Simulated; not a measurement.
# SF6 (Im-3m): a soft mode frozen in, part 2 of 2

Which phase does SF6 (Im-3m) fall into along its unstable mode, and how much energy does it gain?

DFT PBEsol, scalar-relativistic, plane waves, PAW.

So far. Step 2 (Linear response at the zone centre): Before it was imposed, the acoustic sum rule was missed by 7.8e-5 eV/Å² and the charge sum rule by 2.4e-5 e. Small misses are needed for a sound result but don't prove that mesh and cutoff are converged. The lowest optical mode is imaginary, 11.3i cm⁻¹, so the energy falls along it.

## Step 3: The mode frozen in, largest atomic shift 0 Å

The mode followed lies at Γ with frequency 11.3i cm⁻¹ and is 3-fold degenerate, the softest among the wavevectors solved. At small amplitude the distorted cell has space group no. 87 by a symmetry search on the positions. The undistorted cell that holds it gives the zero of energy on the same k mesh.

The input, input.yaml:

```yaml
crystal:
  lattice:
    - [-3.1604623201, 3.1604623201, 3.1604623201]
    - [3.1604623201, -3.1604623201, 3.1604623201]
    - [3.1604623201, 3.1604623201, -3.1604623201]
  atoms:
    - { symbol: S, position: [0.0, 0.0, 0.0] }
    - { symbol: F, position: [0.7497239877, 0.7497239877, 0.0] }
    - { symbol: F, position: [0.2502760123, 0.2502760123, 0.0] }
    - { symbol: F, position: [0.0, 0.2502760123, 0.2502760123] }
    - { symbol: F, position: [0.0, 0.7497239877, 0.7497239877] }
    - { symbol: F, position: [0.7497239877, 0.0, 0.7497239877] }
    - { symbol: F, position: [0.2502760123, 0.0, 0.2502760123] }
kpoints:
  mp_grid: { grid: [4, 4, 4] }
hamiltonian:
  xc: pbesol
scf:
  occupations: { method: gaussian, width: 0.02 }
output:
  forces: true
  stress: true
  eigenvalues: true
```

Run with:

```console
> dft run input.yaml --threads 4 --pin off --max-ram 7168MiB --backend cpu --events-out ev --progress --plain --runs-dir out
```

Numbers of over 12 decimals in the logs are rounded to 6 here.

What it wrote:

```text
[...]
Crystal: 7 atoms, lattice volume = 126.273 Å³
Basis set: ecut = 420 eV, 2491 PW (Γ), exchange–correlation on 80×80×80 points (8 copies of the dense FFT grid, shifted against one another)
Bands: 31, of which v1, the nominal top of the filled ones, is band 24 counted from 1 (23 counted from 0)
Symmetry: 48 space group operations
[...]
k-points: 8 of 64
[...]
k-point 0: bands = [... 20 lower, -5.0924, -3.9070, -3.9070, -3.9070, 2.5328, 6.1452, 8.0403, 8.0403, ... 2 higher]
  k-point 1: bands = [... 20 lower, -5.0470, -3.9342, -3.9238, -3.9231, 2.8381, 6.3828, 7.7393, 7.9007, ... 2 higher]
  k-point 2: bands = [... 20 lower, -4.9843, -3.9638, -3.9429, -3.9393, 3.1631, 6.7774, 7.4514, 7.7072, ... 2 higher]
  k-point 7: bands = [... 20 lower, -4.9666, -3.9305, -3.9305, -3.9305, 3.0094, 7.9911, 7.9911, 7.9911, ... 2 higher]
[key lines of the parts left out:]
SCF converged after 6 iterations
Free energy (F): -5683.864916 eV
Fermi energy:    -0.687036 eV
P = ⅓ Tr σ = 0.0096 GPa (0.096 kbar)
```

The job ended after 0.46 s (4 threads of Intel Xeon Platinum 8488C (Sapphire Rapids), shared host; peak memory 0.41 GiB; 1.4 s of CPU time).

This step gave:

- pressure: 0.009564 GPa
- energy from the undistorted cell: 0 meV/atom

At this level the gap is 6.44 eV on the k-mesh of the self-consistent run, which can miss the band edges.

## Step 4: The mode frozen in, largest atomic shift 0.04 Å

The atoms are moved along the unstable eigenvector, the largest shift by 0.04 Å, with the cell fixed.

input.yaml, the sections that differ from step 3:

```yaml
crystal:
  lattice:
    - [-3.1604623201, 3.1604623201, 3.1604623201]
    - [3.1604623201, -3.1604623201, 3.1604623201]
    - [3.1604623201, 3.1604623201, -3.1604623201]
  atoms:
    - { symbol: S, position: [0.0, 0.0, 0.0] }
    - { symbol: F, position: [0.7497239877, 0.7560521758, 0.0063281881] }
    - { symbol: F, position: [0.2502760123, 0.2439478242, -0.0063281881] }
    - { symbol: F, position: [0.0063281881, 0.2566042004, 0.2502760123] }
    - { symbol: F, position: [-0.0063281881, 0.7433957996, 0.7497239877] }
    - { symbol: F, position: [0.7497239877, 0.0, 0.7497239877] }
    - { symbol: F, position: [0.2502760123, 0.0, 0.2502760123] }
# kpoints, hamiltonian, scf, output: as in step 3
```

What it wrote:

```text
[...]
Crystal: 7 atoms, lattice volume = 126.273 Å³
Basis set: ecut = 420 eV, 2491 PW (Γ), exchange–correlation on 80×80×80 points (8 copies of the dense FFT grid, shifted against one another)
Bands: 31, of which v1, the nominal top of the filled ones, is band 24 counted from 1 (23 counted from 0)
Symmetry: 8 space group operations
[...]
k-points: 14 of 64
[...]
k-point 0: bands = [... 20 lower, -5.0914, -3.9077, -3.9077, -3.9074, 2.5242, 6.1444, 8.0246, 8.0246, ... 2 higher]
  k-point 1: bands = [... 20 lower, -5.0460, -3.9354, -3.9243, -3.9230, 2.8286, 6.3817, 7.7310, 7.8933, ... 2 higher]
  k-point 2: bands = [... 20 lower, -4.9835, -3.9655, -3.9428, -3.9389, 3.1525, 6.7739, 7.4446, 7.7074, ... 2 higher]
  k-point 13: bands = [... 20 lower, -4.9650, -3.9315, -3.9315, -3.9306, 2.9999, 7.9760, 7.9760, 7.9890, ... 2 higher]
[key lines of the parts left out:]
SCF converged after 6 iterations
Free energy (F): -5683.864928 eV
Fermi energy:    -0.691633 eV
P = ⅓ Tr σ = -0.0399 GPa (-0.399 kbar)
```

Run time: 0.65 s. Hardware: 4 threads; peak memory 0.47 GiB; 2.1 s of CPU time.

Numbers from this step:

```yaml
pressure: -0.03989 GPa
gap_on_the_k_mesh: 6.432 eV
energy_from_the_undistorted_cell: -0.002 meV/atom
```

The energy, extrapolated to zero smearing, is 0.00 meV/atom against the undistorted cell.

The run ends at a pressure of -0.04 GPa, with forces up to 0.016 eV/Å.

## Step 5: Energy along the mode, all amplitudes (two of the runs are shown above)

An imaginary frequency means negative curvature, so the energy should fall and then rise again as anharmonic terms take over.

Numbers from this step:

```yaml
depth_at_the_lowest_point_sampled: 0.002 meV/atom
largest_atomic_shift_at_that_point: 0.04 Å
```

Energy from the parent against largest atomic shift:

| largest atomic shift (Å) | energy from the parent (meV/atom) |
| --- | --- |
| 0.000 | 0 |
| 0.040 | -0.002 |
| 0.080 | 0.023 |
| 0.140 | 0.31 |
| 0.220 | 2.01 |
| 0.320 | 8.86 |

Displacement at unit largest shift by atom:

| atom | x (Å) | y (Å) | z (Å) | size |
| --- | --- | --- | --- | --- |
| S1 | 0.00 | 0.00 | 0.00 | 0.00 |
| F2 | 1.00 | 0.00 | 0.00 | 1.00 |
| F3 | -1.00 | 0.00 | 0.00 | 1.00 |
| F4 | 0.00 | 0.00 | 1.00 | 1.00 |
| F5 | 0.00 | 0.00 | -1.00 | 1.00 |
| F6 | 0.00 | 0.00 | 0.00 | 0.00 |
| F7 | 0.00 | 0.00 | 0.00 | 0.00 |

## Step 6: What came out

* unstable mode of the parent: q = (0, 0, 0), 11i cm⁻¹
* depth at the lowest point sampled: 0.002 meV/atom
* largest atomic shift at that point: 0.04 Å

Freezing this pattern in gains under 0.02 meV/atom on the steps tried, so a well, if there is one, is too shallow to show. Molecules or layers are held here by dispersion, which a functional without a dispersion term lacks, so the volume and the soft modes are poorly fixed (LDA binds such crystals far too tightly, GGAs too loosely). These are harmonic frequencies at zero temperature: anharmonic shifts, linewidths and thermal expansion are left out.

[Logs are printed without paths, hosts, clocks, repeated set-up lines and the standing remarks that a program may print on its own settings, such as how far it seeks lower states.]

[Hosts, paths, dates, database ids (printed as entryN), source tags and the programs' standing remarks are cut or masked in the printed files.]
